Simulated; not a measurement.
# MnClF (model structure): convergence and level of theory in optics, part 2 of 2

How far do the settings move the optical read-outs of MnClF (model structure)? The cell was made here by substitution or stacking, whether or not such a phase is known.

DFT, PBE+U, plane-wave PAW, default files, scalar-relativistic, independent-particle optical response without local fields.

So far. Step 4 (Functional LDA): The static polarisability goes from 0.922 to 0.983 Å, the least direct gap goes from 3.35 to 3.19 eV, the onset goes from 5.15 to 4.85 eV and the strongest peak goes from 9.44 to 9.21 eV, at about the same cost. Step 5 (Scissors of 1 eV): The static polarisability goes from 0.922 to 0.835 Å, the least direct gap goes from 3.35 to 4.35 eV, the onset goes from 5.15 to 6.11 eV and the strongest peak goes from 9.44 to 10.4 eV, at about the same cost.

### 6. A changed input

In this try the input is made faulty on purpose, to show what that does.

File input.yaml:

```yaml
crystal:
  lattice:
    - [3.5529778026, -3.2e-09, 0.0]
    - [1.776488904, 3.0769690346, 0.0]
    - [0.0, 0.0, 28.9357384381]
  atoms:
    - { symbol: Mn, position: [0.6666666667, 0.6666666667, 0.3335248097], spin: 4.0 }
    - { symbol: Cl, position: [0.3333333333, 0.3333333333, 0.2822929623] }
    - { symbol: F, position: [0.0, 0.0, 0.3645442832] }
  periodic: [true, true, false]
magnetization:
  spin_polarized: true
kpoints:
  mp_grid: { grid: [9, 9, 1] }
scf:
  occupations: { method: gaussian, width: 0.02 }
  mixing: { algorithm: broyden, beta: 0.95, ndim: 1, preconditioner: none }
  max_iter: 60
hamiltonian:
  xc: pbe
  pseudopotentials: { kind: paw }
  hubbard: [{ species: Mn, l: d, u_eff: 3.9 }]
output:
  optics:
    e_range: [0, 12]
    de: 0.05
    sigma: 0.1
    nscf_kmesh: { grid: [15, 15, 1] }
    bands: { spectra_wanted_up_to: 12 }
```

Launch:

```bash
$ dft run input.yaml --threads 4 --pin off --max-ram 8192MiB --backend cpu --events-out ev --progress --plain --runs-dir out
```

Numbers of over 12 decimals in the logs are rounded to 6 here.

Log:

```text
Mn: projections on atomic orbitals take those of the free atom [Ne] 3s2 3p6 3d5 4s2, of charge +0.00 (hamiltonian.pseudopotentials.projection_atoms); the dataset's partial waves leave at most 9.0e-7 of an orbital's norm unspanned inside its sphere
Cl: projections on atomic orbitals take those of the free atom [Ne] 3s2 3p5, of charge +0.00 (hamiltonian.pseudopotentials.projection_atoms); the dataset's partial waves leave at most 2.1e-7 of an orbital's norm unspanned inside its sphere
F: projections on atomic orbitals take those of the free atom [He] 2s2 2p5, of charge +0.00 (hamiltonian.pseudopotentials.projection_atoms); the dataset's partial waves leave at most 1.6e-8 of an orbital's norm unspanned inside its sphere
Engine: dft, x86_64-unknown-linux-gnu
Pseudopotentials: kind: paw
Pseudopotential: Mn, paw, valence charge 15, recommended cutoff 420 eV (normal), Mn.paw
Pseudopotential: Cl, paw, valence charge 7, recommended cutoff 420 eV (normal), Cl.paw
Pseudopotential: F, paw, valence charge 7, recommended cutoff 420 eV (normal), F.paw
Functional definition: PBE
  parameter kappa = 0.804
  parameter beta = 0.066725
  exchange = pbe_x(kappa = kappa, mu = beta*pi^2/3)
  correlation = pbe_c(beta = beta)
Crystal: 3 atoms, lattice volume = 316.337 Å³
Basis set: ecut = 420 eV, 6103 PW (Γ)
Bands: 21, of which v1, the nominal top of the filled ones, is band 15 counted from 1 (14 counted from 0)
Symmetry: 6 space group operations
Space group: P3m1 (ITA 156), of the structure as read, at distance tolerance 6.8e-5 Å
Magnetic group: BNS 156.49 (UNI 1279), of the structure as read, at distance tolerance 6.8e-5 Å
k-points: 12 of 81 (time reversal used)
Non-local potential: Mn, projectors of the file, l = 0: 3, l = 1: 2, l = 2: 3, l = 3: 1
Non-local potential: Cl, projectors of the file, l = 0: 2, l = 1: 2, l = 2: 2
Non-local potential: F, projectors of the file, l = 0: 2, l = 1: 2, l = 2: 1
PAW form: soft (Blöchl's): semilocal exchange-correlation on the pseudo side does not see the compensation charge
PAW one-centre angular grid: Mn, 590 points (default); XC on 64 Gauss nodes
PAW one-centre angular grid: Cl, 110 points (default); XC on 64 Gauss nodes
PAW one-centre angular grid: F, 110 points (default); XC on 64 Gauss nodes
Initial density: superposition of atomic densities (neutral atoms: chi_scale 0, normalization atom)
Starting moments: Σ|m| = 4 μB on 1 of 3 sites
Initial wavefunctions: pseudopotential atomic-orbital guess
Functional: x = pbe(κ = 0.804, μ = 0.219515), c = pbe(β = 0.066725)
SCF iter   1: F=—  HF=-5788.344664 eV  |F-HF|=—  |Δ(HF+E_count)|=         —  Δρ=2.85e-2 (↑2.85e-2 ↓2.24e-2)  dr2=2.84e0  dr2_m=1.21e0  M=5.000 μB ∫|m|=5.000 μB  β_m=1.00  ethr=3.10e-3  ⟨swp⟩=12.5  Hψ=3785  notcnv=0
[...]
SCF iter   7: F=—  HF=-5790.884949 eV  |F-HF|=—  |Δ(HF+E_count)|=    2.20e0  Δρ=3.14e-2 (↑3.03e-2 ↓3.14e-2)  dr2=1.36e1  dr2_m=1.23e-1  M=5.000 μB ∫|m|=5.001 μB  β_m=3.80  ethr=2.08e-3  ⟨swp⟩=5.1  Hψ=1639  notcnv=0  defer=37  κ⁻¹=1.0e0(r=1)
SCF iter   8: F=—  HF=-5788.292618 eV  |F-HF|=—  |Δ(HF+E_count)|=    2.59e0  Δρ=2.65e-3 (↑2.65e-3 ↓2.46e-3)  dr2=4.81e-2  dr2_m=8.39e-3  M=5.000 μB ∫|m|=5.001 μB  β_m=3.80  ethr=2.08e-3  ⟨swp⟩=4.6  Hψ=1601  notcnv=0  defer=41  κ⁻¹=1.0e0(r=1)
SCF iter   9: F=—  HF=-5788.257511 eV  |F-HF|=—  |Δ(HF+E_count)|=   3.51e-2  Δρ=6.00e-3 (↑6.00e-3 ↓4.10e-3)  dr2=2.05e-2  dr2_m=7.10e-2  M=5.000 μB ∫|m|=5.001 μB  β_m=3.80  ethr=1.66e-4  ⟨swp⟩=3.6  Hψ=1498  notcnv=0  defer=41  κ⁻¹=1.0e0(r=1)
[...]
iteration 37: the SCF's residuals had fallen too slowly under its mixing. It goes on by minimising its free energy, and can end on another state than longer mixing would; under `scf.algorithm: density_mixing` no SCF does so, but by `scf.convergence.dm_fallback`
[...]
SCF iter  51: F=—  HF=-5902.597076 eV  |F-HF|=—  |Δ(HF+E_count)|=    1.15e1  Δρ=2.22e-1 (↑2.22e-1 ↓2.13e-1)  dr2=9.17e2  dr2_m=2.45e0  M=0.407 μB ∫|m|=0.535 μB  ethr=3.45e-6  ⟨swp⟩=44.0  Hψ=29458  notcnv=0
SCF iter  52: F=—  HF=-5894.060625 eV  |F-HF|=—  |Δ(HF+E_count)|=    8.54e0  Δρ=2.19e-1 (↑2.19e-1 ↓2.06e-1)  dr2=8.21e2  dr2_m=2.45e0  M=0.493 μB ∫|m|=0.602 μB  ethr=3.45e-6  ⟨swp⟩=46.0  Hψ=28723  notcnv=0
SCF iter  53: F=—  HF=-5886.482529 eV  |F-HF|=—  |Δ(HF+E_count)|=    7.58e0  Δρ=2.18e-1 (↑2.18e-1 ↓2.12e-1)  dr2=7.42e2  dr2_m=2.60e0  M=-0.055 μB ∫|m|=0.414 μB  ethr=3.45e-6  ⟨swp⟩=45.8  Hψ=27171  notcnv=0
SCF iter  54: F=—  HF=-5873.434130 eV  |F-HF|=—  |Δ(HF+E_count)|=    1.30e1  Δρ=2.11e-1 (↑2.11e-1 ↓1.86e-1)  dr2=7.05e2  dr2_m=2.62e0  M=0.529 μB ∫|m|=0.829 μB  ethr=3.45e-6  ⟨swp⟩=43.2  Hψ=27616  notcnv=0
SCF iter  55: F=—  HF=-5863.757701 eV  |F-HF|=—  |Δ(HF+E_count)|=    9.68e0  Δρ=2.06e-1 (↑2.06e-1 ↓1.79e-1)  dr2=6.76e2  dr2_m=2.68e0  M=0.531 μB ∫|m|=0.884 μB  ethr=3.45e-6  ⟨swp⟩=40.6  Hψ=26472  notcnv=0
SCF iter  56: F=—  HF=-5854.861636 eV  |F-HF|=—  |Δ(HF+E_count)|=    8.90e0  Δρ=2.02e-1 (↑2.02e-1 ↓1.64e-1)  dr2=6.58e2  dr2_m=3.12e0  M=0.785 μB ∫|m|=1.155 μB  ethr=3.45e-6  ⟨swp⟩=38.1  Hψ=25860  notcnv=0
SCF iter  57: F=—  HF=-5848.236759 eV  |F-HF|=—  |Δ(HF+E_count)|=    6.62e0  Δρ=1.91e-1 (↑1.91e-1 ↓1.43e-1)  dr2=6.69e2  dr2_m=3.96e0  M=1.032 μB ∫|m|=1.624 μB  ethr=3.45e-6  ⟨swp⟩=35.8  Hψ=25792  notcnv=0
SCF iter  58: F=—  HF=-5843.369065 eV  |F-HF|=—  |Δ(HF+E_count)|=    4.87e0  Δρ=1.87e-1 (↑1.87e-1 ↓1.34e-1)  dr2=6.66e2  dr2_m=4.64e0  M=1.345 μB ∫|m|=1.815 μB  ethr=3.45e-6  ⟨swp⟩=36.4  Hψ=25301  notcnv=0
SCF iter  59: F=—  HF=-5840.224959 eV  |F-HF|=—  |Δ(HF+E_count)|=    3.14e0  Δρ=1.80e-1 (↑1.80e-1 ↓1.27e-1)  dr2=6.70e2  dr2_m=4.82e0  M=1.473 μB ∫|m|=1.942 μB  ethr=3.45e-6  ⟨swp⟩=34.8  Hψ=25146  notcnv=0
SCF iter  60: F=—  HF=-5836.438969 eV  |F-HF|=—  |Δ(HF+E_count)|=    3.79e0  Δρ=1.70e-1 (↑1.70e-1 ↓1.23e-1)  dr2=6.61e2  dr2_m=4.27e0  M=1.465 μB ∫|m|=1.951 μB  ethr=3.45e-6  ⟨swp⟩=33.7  Hψ=24664  notcnv=0
Occupation matrices written to <dir>
Error: did not converge after 60 iterations: dr2 = 6.61e2 (threshold 1.00e-11), under the density mixer `broyden`; the orbitals of its last iteration put 5.23e0 electrons in one spin orbital (not within the limit of 2 on a converged state, `one_centre_occupation`), on the Mn atom at site 0 (counted from 0), in its partial waves of l = 1; raise `scf.max_iter`, which need not help a stalled SCF, or adjust the mixing (` [...]
```

The job ended after 1.8 min (4 threads of AMD EPYC 9R45, shared host; peak memory 0.82 GiB).

Residual by cycle:

cycle, log10 residual and a bar from the least value:
```
        1        0.5 ###########
        6        0.2 #########
       12       -1.7 
       17       -0.4 #######
       22        3.1 ########################
       28        2.7 ######################
       33        4.3 ##############################
       39        4.1 #############################
       44        3.3 #########################
       49        3.1 ########################
       55        2.8 #######################
       60        2.8 #######################
```

The run stopped without converging, so none of its numbers is a property of the system.

After 60 cycles the residual stands at 661, against 3710 at cycle 31 and a least value of 0.019. The cap of 60 cycles in the input ended the loop.

The program's message: “Error: did not converge after 60 iterations: dr2 = 6.61e2 (threshold 1.00e-11), under the density mixer `broyden`; the orbitals of its last iteration put 5.23e0 electrons in one spin orbital (not with …”

The fault put into the input: mixing far too strong (scf.mixing).

The base run's input doesn't have this fault.

### 7. Spin-orbit coupling

Does spin-orbit coupling matter here? It needs spinor wave functions, so it costs several times more.

This step: DFT, PBE+U, plane-wave PAW, default files, with spin-orbit coupling, independent-particle optical response without local fields.

input.yaml, the sections that differ from step 6:

```yaml
crystal:
  lattice:
    - [3.5529778026, -3.2e-09, 0.0]
    - [1.776488904, 3.0769690346, 0.0]
    - [0.0, 0.0, 28.9357384381]
  atoms:
    - { symbol: Mn, position: [0.6666666667, 0.6666666667, 0.3335248097], spin: 4.0, spin_axis: [0.0, 0.0, 1.0] }
    - { symbol: Cl, position: [0.3333333333, 0.3333333333, 0.2822929623] }
    - { symbol: F, position: [0.0, 0.0, 0.3645442832] }
  periodic: [true, true, false]
magnetization:
  noncollinear: true
  spin_orbit: true
scf:
  occupations: { method: gaussian, width: 0.02 }
hamiltonian:
  xc: pbe
  pseudopotentials: { kind: paw_fr }
  hubbard: [{ species: Mn, l: d, u_eff: 3.9 }]
# kpoints, output: as in step 6
```

Log:

```text
Warning: scf.convergence.dr2_threshold = 1e-7 eV is looser than 1e-11 eV, the default for `output.optics` on PAW and all-electron files: empty levels that such a close leaves unsettled move lines of the spectra; set scf.convergence.dr2_threshold to the tightest value that every SCF of the run reaches
[...]
Crystal: 3 atoms, lattice volume = 316.337 Å³
Basis set: ecut = 420 eV, 6103 PW (Γ)
Bands: 38, of which v1, the nominal top of the filled ones, is band 29 counted from 1 (28 counted from 0)
[...]
k-points: 19 of 81 (time reversal used)
[...]
SCF 1 converged in 16 iterations: F = -5788.449069 eV  dr2 = 3.52e-10
[...]
SCF converged after 16 iterations
Magnetization: |M| = 4.9979 μB,  M = (-0.0000, -0.0000, +4.9979) μB
[...]
Free energy (F): -5788.449069 eV
[...]
Fermi energy:    -5.227930 eV
[...]
(head of the table of spectra)
# eps_inf(xx yy zz) = 1.400484 1.400484 1.358732
# eps_inf_bands = all
# eps_inf_summed_bands(xx yy zz) = 1.365330 1.365330 1.324051
# eps_inf_completed(xx yy zz) = 1.400484 1.400484 1.358732
# k_sum = mesh_cells
# eps2_relative_error = 0.0007
# eps_inf_relative_error = 0.0057
# f_sum_n_eff(xx yy zz) = 11.045444 11.045444 10.941015 of n_electrons = 29.000000
# f_sum_n_eff_momentum_only(xx yy zz) = 10.161691 10.161691 10.166337
# n_bands = 86
# n_bands_set_by = photon_energy
# valid_up_to_ev = 15.408757
# evaluated_top_ev = 101.250000
# all_electron_strengths = true
# band_completion = completed
# lanczos_steps = 10
# wanted_up_to_ev = 12.000000
# change_inside_cells = 0.0009 (estimated)
```

Wall time 2.4 min (4 threads); peak memory 3.6 GiB.

Numbers from this step:

* magnetization: 4.998 μB
* absolute magnetization: 4.999 μB
* static polarisability along x: 0.9222 Å
* onset (0.5 % absorbance, or the direct gap if higher): 5.150 eV
* strongest absorbance peak: 9.441 eV
* peak absorbance: 9.990 %
* least direct gap on the mesh: 3.320 eV
* bands summed: 86
* spectra valid up to: 15.41 eV
* program's estimate of the k-sum error in Im epsilon: 0.07 %
* electrons in the f-sum: 11.05

The absorbance of the free sheet has structure finer than the step of the table below, so its rows give means over 0.5 eV, whole bins alone (the curve runs from 0 to 12 eV). Peaks (eV: height): base run 6.80: 7.64, 7.55: 8.13, 8.10: 6.84, 8.95: 8.81, 9.45: 9.98, 10.60: 9.03, 11.80: 9.47; spin-orbit coupling 6.80: 7.52, 7.55: 8.18, 8.10: 6.83, 8.95: 8.72, 9.45: 9.98, 10.60: 9.04, 11.80: 9.45.

The runs together. Table of absorbance of the free sheet by photon energy; means over each step:

```csv
photon energy (eV),base run (%),spin-orbit coupling (%)
3.0,1.3e-4,1.8e-4
3.5,0.0270,0.0271
4.0,0.0606,0.0606
4.5,0.0900,0.0903
5.0,0.273,0.277
5.5,1.55,1.56
6.0,3.63,3.62
6.5,4.60,4.61
7.0,6.30,6.27
7.5,6.39,6.39
8.0,6.15,6.16
8.5,6.67,6.68
9.0,8.17,8.16
9.5,8.38,8.38
10.0,7.54,7.55
10.5,8.44,8.45
11.0,7.67,7.65
11.5,7.62,7.63
```

The static polarisability stays at 0.922 Å, the least direct gap goes from 3.35 to 3.32 eV, the onset stays at 5.15 eV and the strongest peak stays at 9.44 eV, at 6.4 times the base run's time.

### 8. Uniaxial strain, x +6.0 %

How does the response follow a deformation of the cell?

This step: DFT, PBE+U, plane-wave PAW, default files, scalar-relativistic, independent-particle optical response without local fields.

File input.yaml:

```yaml
crystal:
  lattice:
    - [3.7661564708, -3.2e-09, 0.0]
    - [1.8830782383, 3.0769690346, 0.0]
    - [0.0, 0.0, 28.9357384381]
  atoms:
    - { symbol: Mn, position: [0.6666666667, 0.6666666667, 0.3335248097], spin: 4.0 }
    - { symbol: Cl, position: [0.3333333333, 0.3333333333, 0.2822929623] }
    - { symbol: F, position: [0.0, 0.0, 0.3645442832] }
  periodic: [true, true, false]
magnetization:
  spin_polarized: true
kpoints:
  mp_grid: { grid: [9, 9, 1] }
scf:
  occupations: { method: gaussian, width: 0.02 }
hamiltonian:
  xc: pbe
  pseudopotentials: { kind: paw }
  hubbard: [{ species: Mn, l: d, u_eff: 3.9 }]
output:
  optics:
    e_range: [0, 12]
    de: 0.05
    sigma: 0.1
    nscf_kmesh: { grid: [16, 16, 1] }
    bands: { spectra_wanted_up_to: 12 }
```

Log:

```text
[...]
Crystal: 3 atoms, lattice volume = 335.317 Å³
Basis set: ecut = 420 eV, 6505 PW (Γ)
Bands: 21, of which v1, the nominal top of the filled ones, is band 15 counted from 1 (14 counted from 0)
[...]
k-points: 25 of 81 (time reversal used)
[...]
SCF 1 converged in 16 iterations: F = -5788.224593 eV  dr2 = 5.02e-12
[...]
SCF converged after 16 iterations
Magnetization: 5.0000 μB (17.0000 up, 12.0000 down)
[...]
Free energy (F): -5788.224593 eV
[...]
Fermi energy:    -5.438265 eV
[...]
(head of the table of spectra)
# eps_inf(xx yy zz) = 1.393893 1.389251 1.346454
# eps_inf_bands = all
# eps_inf_summed_bands(xx yy zz) = 1.362899 1.357950 1.315546
# eps_inf_completed(xx yy zz) = 1.393893 1.389251 1.346454
# k_sum = mesh_cells
# eps2_relative_error = 0.0091
# eps_inf_relative_error = 0.0059
# f_sum_n_eff(xx yy zz) = 11.246551 11.226539 11.120773 of n_electrons = 29.000000
# f_sum_n_eff_momentum_only(xx yy zz) = 10.470786 10.403450 10.363528
# n_bands = 47
# n_bands_set_by = photon_energy
# valid_up_to_ev = 16.172195
# evaluated_top_ev = 102.200000
# all_electron_strengths = true
# band_completion = completed
# lanczos_steps = 9
# wanted_up_to_ev = 12.000000
# change_inside_cells = 0.0007 (estimated)
```

Run time: 49 s. Hardware: 4 threads; peak memory 3.3 GiB.

Read-outs, printed or worked out from the files:

| Property | Result |
| --- | --- |
| magnetization | 5.000 μB |
| absolute magnetization | 5.002 μB |
| site moments | 4.329, 0.05218, 0.04879 μB |
| static polarisability along x | 0.9070 Å |
| onset (0.5 % absorbance, or the direct gap if higher) | 5.039 eV |
| strongest absorbance peak | 7.519 eV |
| peak absorbance | 8.866 % |
| least direct gap on the mesh | 3.295 eV |
| bands summed | 47 |
| spectra valid up to | 16.17 eV |
| program's estimate of the k-sum error in Im epsilon | 0.91 % |
| electrons in the f-sum | 11.25 |

The atoms keep their fractional positions in the strained cell; they aren't relaxed.

The static polarisability goes from 0.922 to 0.907 Å, the least direct gap goes from 3.35 to 3.29 eV, the onset goes from 5.15 to 5.04 eV and the strongest peak, at 9.44 eV before, now lies at 7.52 eV (another peak of like height takes the lead), at 2.2 times the base run's time.

### 9. The ladder

Missteps, static runs and runs along another axis are left out of this table.

Times are for 4 threads of AMD EPYC 9R45, shared host. The runs compared:

| no. | run | static polarisability along x (Å) | least direct gap on the mesh (eV) | strongest absorbance peak (eV) | onset (0.5 % absorbance, or the direct gap if higher) (eV) | time | memory (GiB) |
| --- | --- | --- | --- | --- | --- | --- | --- |
| 1 | spectrum | 0.9221 | 3.348 | 9.440 | 5.145 | 23 s | 1.5 |
| 2 | functional LDA | 0.9827 | 3.188 | 9.211 | 4.847 | 23 s | 1.5 |
| 3 | scissors of 1 eV | 0.8353 | 4.348 | 10.44 | 6.113 | 22 s | 1.5 |
| 4 | spin-orbit coupling | 0.9222 | 3.320 | 9.441 | 5.150 | 2.4 min | 3.6 |
| 5 | uniaxial strain, x +6.0 % | 0.9070 | 3.295 | 7.519 | 5.039 | 49 s | 3.3 |

### 10. What came out

```yaml
static_polarisability_along_x: 0.922 Å
onset_0p5_absorbance_or_the_direct_gap_if_higher: 5.15 eV
strongest_absorbance_peak: 9.44 eV
peak_absorbance: 10.00 %
```

**Reading.** The static polarisability, missteps apart, moves most in “scissors of 1 eV” (-9 %), “functional LDA” (+7 %) and “uniaxial strain, x +6.0 %” (-2 %). It changes by under 1 % in “spin-orbit coupling”. The absorbance passes 0.5 % only at 5.15 eV, 1.80 eV above the least direct gap: the lowest transitions are weak or forbidden for this polarisation, or few states take part. Across the runs of step 9 the static polarisability along x runs from 0.835 Å (scissors of 1 eV) to 0.983 Å (functional LDA), while the wall time spans a factor of 6.7. Excitons and phonon-assisted transitions are missing, and so are local fields. In the base run ε includes the program's bounded estimate of what the bands above those summed add. The magnetic state comes from one start and need not be the lowest. In the base run the cell is 28.9 Å high, and the in-plane polarisability is (ε − 1) times that height over 4π; a run in another cell uses its own height.

[Logs are printed without paths, hosts, clocks, repeated set-up lines and the standing remarks that a program may print on its own settings, such as how far it seeks lower states.]

[Hosts, paths, dates, database ids (printed as entryN), source tags and the programs' standing remarks are cut or masked in the printed files.]
